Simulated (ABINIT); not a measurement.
# GaP (F-43m): G0W0 in ABINIT against the wavefunction cutoff in GW, part 2 of 2

Aim: move the wavefunction cutoff in GW of a G0W0 run on GaP (F-43m) over a wide range.

ABINIT 10.8.3; PBE and many-body steps on it, plane waves. Known limits of the many-body steps: not at the basis limit; exchange with frozen shells missing; no spin-orbit coupling; coarse k mesh.

So far. Step 2 (Screening, 4×4×4 mesh, 74 bands, screening to 163.3 eV): Local fields lower ε∞ by 8 %. On a Γ-centred mesh this coarse the value itself is usually too large, while a short band sum pulls it down. Step 5 (18 Ha): The gap on the mesh goes from 1.65 eV to 2.09 eV, a correction of +0.44 eV.

### Step 6. Screening, 4×4×4 mesh, 74 bands, screening to 163.3 eV

This step: RPA screening on PBE, plane waves, norm-conserving pseudopotentials.

run.abi

```
acell 3*1.0 Angstrom
rprim 
  0.000000000000 2.725250000000 2.725250000000
  2.725250000000 0.000000000000 2.725250000000
  2.725250000000 2.725250000000 0.000000000000
ntypat 2
znucl 31 15
natom 2
typat 1 2
xred 
  0.000000000000 0.000000000000 0.000000000000
  0.250000000000 0.250000000000 0.250000000000
pp_dirpath "pseudos"
pseudos "Ga.upf, P.upf"
ecut 36
ngkpt 4 4 4
nshiftk 1
shiftk 0 0 0
kptopt 1
chksymbreak 0
istwfk *1
occopt 1
irdwfk 1
optdriver 3
nband 74
ecuteps 6
inclvkb 2
awtr 1
symchi 1
ecutwfn 27
indata_prefix "in"
outdata_prefix "out"
tmpdata_prefix "tmp"
```

The run is started by

```
OMP_NUM_THREADS=1 mpirun -n 8 abinit run.abi > log
```

The program printed:

```text
.Version 10.8.3 of ABINIT. v10.8.2 released Aug 2026.

 Symmetries : space group F-4 3 m (#216); Bravais cF (face-center cubic)
[... echo of the input left out ...]
== DATASET  1 ==================================================================
-   mpi_nproc: 8, omp_nthreads: 1 (-1 if OMP is not activated)

--- !DatasetInfo
iteration_state: {dtset: 1, }
dimensions: {natom: 2, nkpt: 8, mband: 74, nsppol: 1, nspinor: 1, nspden: 1, mpw: 1850, }
cutoff_energies: {ecut:  27.0, pawecutdg:  -1.0, }
[...]
--------------------------------------------------------------------------------
[... chi0 elements left out ...]
 For q-point:  0.000010 0.000020 0.000030
  dielectric constant =  18.0606
  dielectric constant without local fields =  19.6148

  Average fulfillment of the sum rule on Im[epsilon] for q-point    1 :     55.76  [%]
[... wings left out ...]
  q-point number  2        q = ( 0.250000, 0.000000, 0.000000) [r.l.u.]
--------------------------------------------------------------------------------
[... chi0 elements left out ...]
  Average fulfillment of the sum rule on Im[epsilon] for q-point    2 :     68.51  [%]

 [... 6 further q-points ...]
```

Wall time 5.3 s (8 MPI ranks of Intel Xeon Platinum 8488C (Sapphire Rapids), shared host); peak memory 0.9 GiB.

Numbers from this step:

- ε∞ with local fields, on this mesh, along the program's q direction: 18.06
- the same without local fields: 19.61
- plasma frequency: 24.76 eV
- plane waves in the screening matrix: 181

### Step 7. 27 Ha

This step: G0W0 on PBE, plane waves, norm-conserving pseudopotentials.

Edit run.abi of step 6 so:

```diff
@@ -23,8 +23,17 @@
 irdwfk 1
-optdriver 3
+optdriver 4
 nband 74
+gwcalctyp 0
+ecutsigx 27
+symsigma 1
+nkptgw 2
+kptgw 
+  0.0000000000 0.0000000000 0.0000000000
+  0.5000000000 0.5000000000 0.0000000000
+bdgw 
+  7 13
+  8 11
 ecuteps 6
-inclvkb 2
-awtr 1
-symchi 1
+irdscr 1
+ppmodel 1
 ecutwfn 27
```

The program printed:

```text
.Version 10.8.3 of ABINIT. v10.8.2 released Aug 2026.

 Symmetries : space group F-4 3 m (#216); Bravais cF (face-center cubic)
[... echo of the input left out ...]
== DATASET  1 ==================================================================
-   mpi_nproc: 8, omp_nthreads: 1 (-1 if OMP is not activated)

--- !DatasetInfo
iteration_state: {dtset: 1, }
dimensions: {natom: 2, nkpt: 8, mband: 74, nsppol: 1, nspinor: 1, nspden: 1, mpw: 1850, }
cutoff_energies: {ecut:  27.0, pawecutdg:  -1.0, }
[...]
Band     E0 <VxcDFT>   SigX SigC(E0)      Z dSigC/dE  Sig(E)    E-E0       E
[...]
10   6.010  -9.355  -5.489  -3.784   0.807  -0.239  -9.289   0.066   6.076
       11   6.179 -10.512  -6.379  -3.876   0.799  -0.251 -10.307   0.205   6.385

== END DATASET(S) ==============================================================
================================================================================

 -outvars: echo values of variables after computation  --------
           etotal      0.0000000000E+00
            nband          74
             nkpt           8
          spgroup         216
 [... the other variables as echoed above ...]

 Calculation completed.
```

It took 3.8 s on 8 MPI ranks; peak memory 0.92 GiB; 28 s of CPU time.

Numbers from this step:

* G0W0 gap on the points computed: 2.079 eV
* starting gap on the mesh: 1.653 eV
* k of the valence top: 0, 0, 0
* k of the conduction bottom: 0.5, 0.5, 0
* least direct G0W0 gap on the computed points: 2.328 eV

Against the run before, the gap moves by −0.013 eV.

### Step 8. Screening, 4×4×4 mesh, 74 bands, screening to 163.3 eV

This step: RPA screening on PBE, plane waves, norm-conserving pseudopotentials.

Edit run.abi of step 7 so:

```diff
@@ -23,18 +23,8 @@
 irdwfk 1
-optdriver 4
+optdriver 3
 nband 74
-gwcalctyp 0
-ecutsigx 27
-symsigma 1
-nkptgw 2
-kptgw 
-  0.0000000000 0.0000000000 0.0000000000
-  0.5000000000 0.5000000000 0.0000000000
-bdgw 
-  7 13
-  8 11
 ecuteps 6
-irdscr 1
-ppmodel 1
-ecutwfn 27
+inclvkb 2
+awtr 1
+symchi 1
 indata_prefix "in"
```

The program printed:

```text
.Version 10.8.3 of ABINIT. v10.8.2 released Aug 2026.

 Symmetries : space group F-4 3 m (#216); Bravais cF (face-center cubic)
[... echo of the input left out ...]
== DATASET  1 ==================================================================
-   mpi_nproc: 8, omp_nthreads: 1 (-1 if OMP is not activated)

--- !DatasetInfo
iteration_state: {dtset: 1, }
dimensions: {natom: 2, nkpt: 8, mband: 74, nsppol: 1, nspinor: 1, nspden: 1, mpw: 2832, }
cutoff_energies: {ecut:  36.0, pawecutdg:  -1.0, }
[...]
--------------------------------------------------------------------------------
[... chi0 elements left out ...]
 For q-point:  0.000010 0.000020 0.000030
  dielectric constant =  18.0537
  dielectric constant without local fields =  19.6074

  Average fulfillment of the sum rule on Im[epsilon] for q-point    1 :     55.80  [%]
[... wings left out ...]
  q-point number  2        q = ( 0.250000, 0.000000, 0.000000) [r.l.u.]
--------------------------------------------------------------------------------
[... chi0 elements left out ...]
  Average fulfillment of the sum rule on Im[epsilon] for q-point    2 :     68.54  [%]

 [... 6 further q-points ...]
```

It took 7.7 s on 8 MPI ranks; peak memory 1 GiB; 60 s of CPU time.

Numbers from this step:

- ε∞ with local fields, on this mesh, along the program's q direction: 18.05
- the same without local fields: 19.61
- plasma frequency: 24.76 eV
- plane waves in the screening matrix: 181

### Step 9. 36 Ha

This step: G0W0 on PBE, plane waves, norm-conserving pseudopotentials.

Edit run.abi of step 8 so:

```diff
@@ -23,8 +23,17 @@
 irdwfk 1
-optdriver 3
+optdriver 4
 nband 74
+gwcalctyp 0
+ecutsigx 36
+symsigma 1
+nkptgw 2
+kptgw 
+  0.0000000000 0.0000000000 0.0000000000
+  0.5000000000 0.5000000000 0.0000000000
+bdgw 
+  7 13
+  8 11
 ecuteps 6
-inclvkb 2
-awtr 1
-symchi 1
+irdscr 1
+ppmodel 1
 indata_prefix "in"
```

The program printed:

```text
.Version 10.8.3 of ABINIT. v10.8.2 released Aug 2026.

 Symmetries : space group F-4 3 m (#216); Bravais cF (face-center cubic)
[... echo of the input left out ...]
== DATASET  1 ==================================================================
-   mpi_nproc: 8, omp_nthreads: 1 (-1 if OMP is not activated)

--- !DatasetInfo
iteration_state: {dtset: 1, }
dimensions: {natom: 2, nkpt: 8, mband: 74, nsppol: 1, nspinor: 1, nspden: 1, mpw: 2832, }
cutoff_energies: {ecut:  36.0, pawecutdg:  -1.0, }
[...]
Band     E0 <VxcDFT>   SigX SigC(E0)      Z dSigC/dE  Sig(E)    E-E0       E
[...]
10   6.010  -9.355  -5.501  -3.784   0.807  -0.240  -9.298   0.057   6.066
       11   6.179 -10.511  -6.390  -3.876   0.799  -0.251 -10.315   0.196   6.375

== END DATASET(S) ==============================================================
================================================================================

 -outvars: echo values of variables after computation  --------
           etotal      0.0000000000E+00
            nband          74
             nkpt           8
          spgroup         216
 [... the other variables as echoed above ...]

 Calculation completed.
```

The job ended after 4 s (8 MPI ranks; peak memory 1.1 GiB).

This step gave:

- G0W0 gap on the points computed: 2.082 eV
- starting gap on the mesh: 1.653 eV
- k of the valence top: 0, 0, 0
- k of the conduction bottom: 0.5, 0.5, 0
- least direct G0W0 gap on the computed points: 2.338 eV

Against the run before, the gap moves by +0.003 eV.

### Step 10. The runs together

Times are wall times on 8 MPI ranks of Intel Xeon Platinum 8488C (Sapphire Rapids), shared host, good to a factor of about two. A run's time includes the screening step that it read.

```
    run   mesh  bands  screening cutoff (eV)  DFT gap (eV)  gap on the mesh (eV)  direct (eV)  ε∞ used   time
10.8 Ha  4×4×4     74                  163.3         1.653                 2.166        2.482    18.20  7.1 s
  18 Ha  4×4×4     74                  163.3         1.653                 2.092        2.328    18.17  9.8 s
  27 Ha  4×4×4     74                  163.3         1.653                 2.079        2.328    18.06  9.1 s
  36 Ha  4×4×4     74                  163.3         1.653                 2.082        2.338    18.05   12 s
```

### Step 11. Outcome

* 10.8 Ha: 2.166 eV
* 18 Ha: 2.092 eV
* 27 Ha: 2.079 eV
* 36 Ha: 2.082 eV
* known limits: not at the basis limit; exchange with frozen shells missing; no spin-orbit coupling; coarse k mesh

What this shows: The setting moved: wavefunction cutoff in GW. From 10.8 Ha to 36 Ha the gap moves by −0.08 eV. It holds to 0.03 eV from 18 Ha on. Bands and screening cutoff are coupled, so a series along one setting does not show full convergence. The exchange cutoff follows the wavefunction cutoff here. Bands and cutoff are finite, so the gap is not at the basis limit. The miss can reach some tenths of an eV and take either sign; the mesh is an error of its own. In the G0W0 runs levels were corrected at 2 k points alone, so a gap called «on the mesh» is the least over those, and an edge elsewhere would be missed. The 4×4×4 mesh is coarse for this cell, which bears on the long-range parts of exchange and screening. The norm-conserving file of at least one element keeps a d shell over frozen s and p shells of the same row. Exchange with those shells is missing from the self-energy, an error of 0.3 to 0.9 eV in cases checked, whose sign depends on which edge lies on those atoms. The many-body steps are scalar-relativistic: spin-orbit coupling is not in them.

[Paths, hosts, dates, memory and timing lines, banners, echoed tables and standing remarks are left out of the program output.]

[Logs are printed without paths, hosts, clocks, repeated set-up lines and the standing remarks that a program may print on its own settings, such as how far it seeks lower states.]

[Runs of the session that timed out or met a known fault of the program may be left out.]

[Hosts, paths, dates, database ids (printed as entryN), source tags and the programs' standing remarks are cut or masked in the printed files.]

[G0W0 gaps are taken among the corrected bands and points alone; a level outside them can change the order at an edge.]

[Where the unnamed code stands beside ABINIT at settings called matched, ABINIT's density can come from a denser mesh and the files from another edition; pairs whose starting gaps differed by over 0.03 eV were left out, so agreement reads better than it is.]
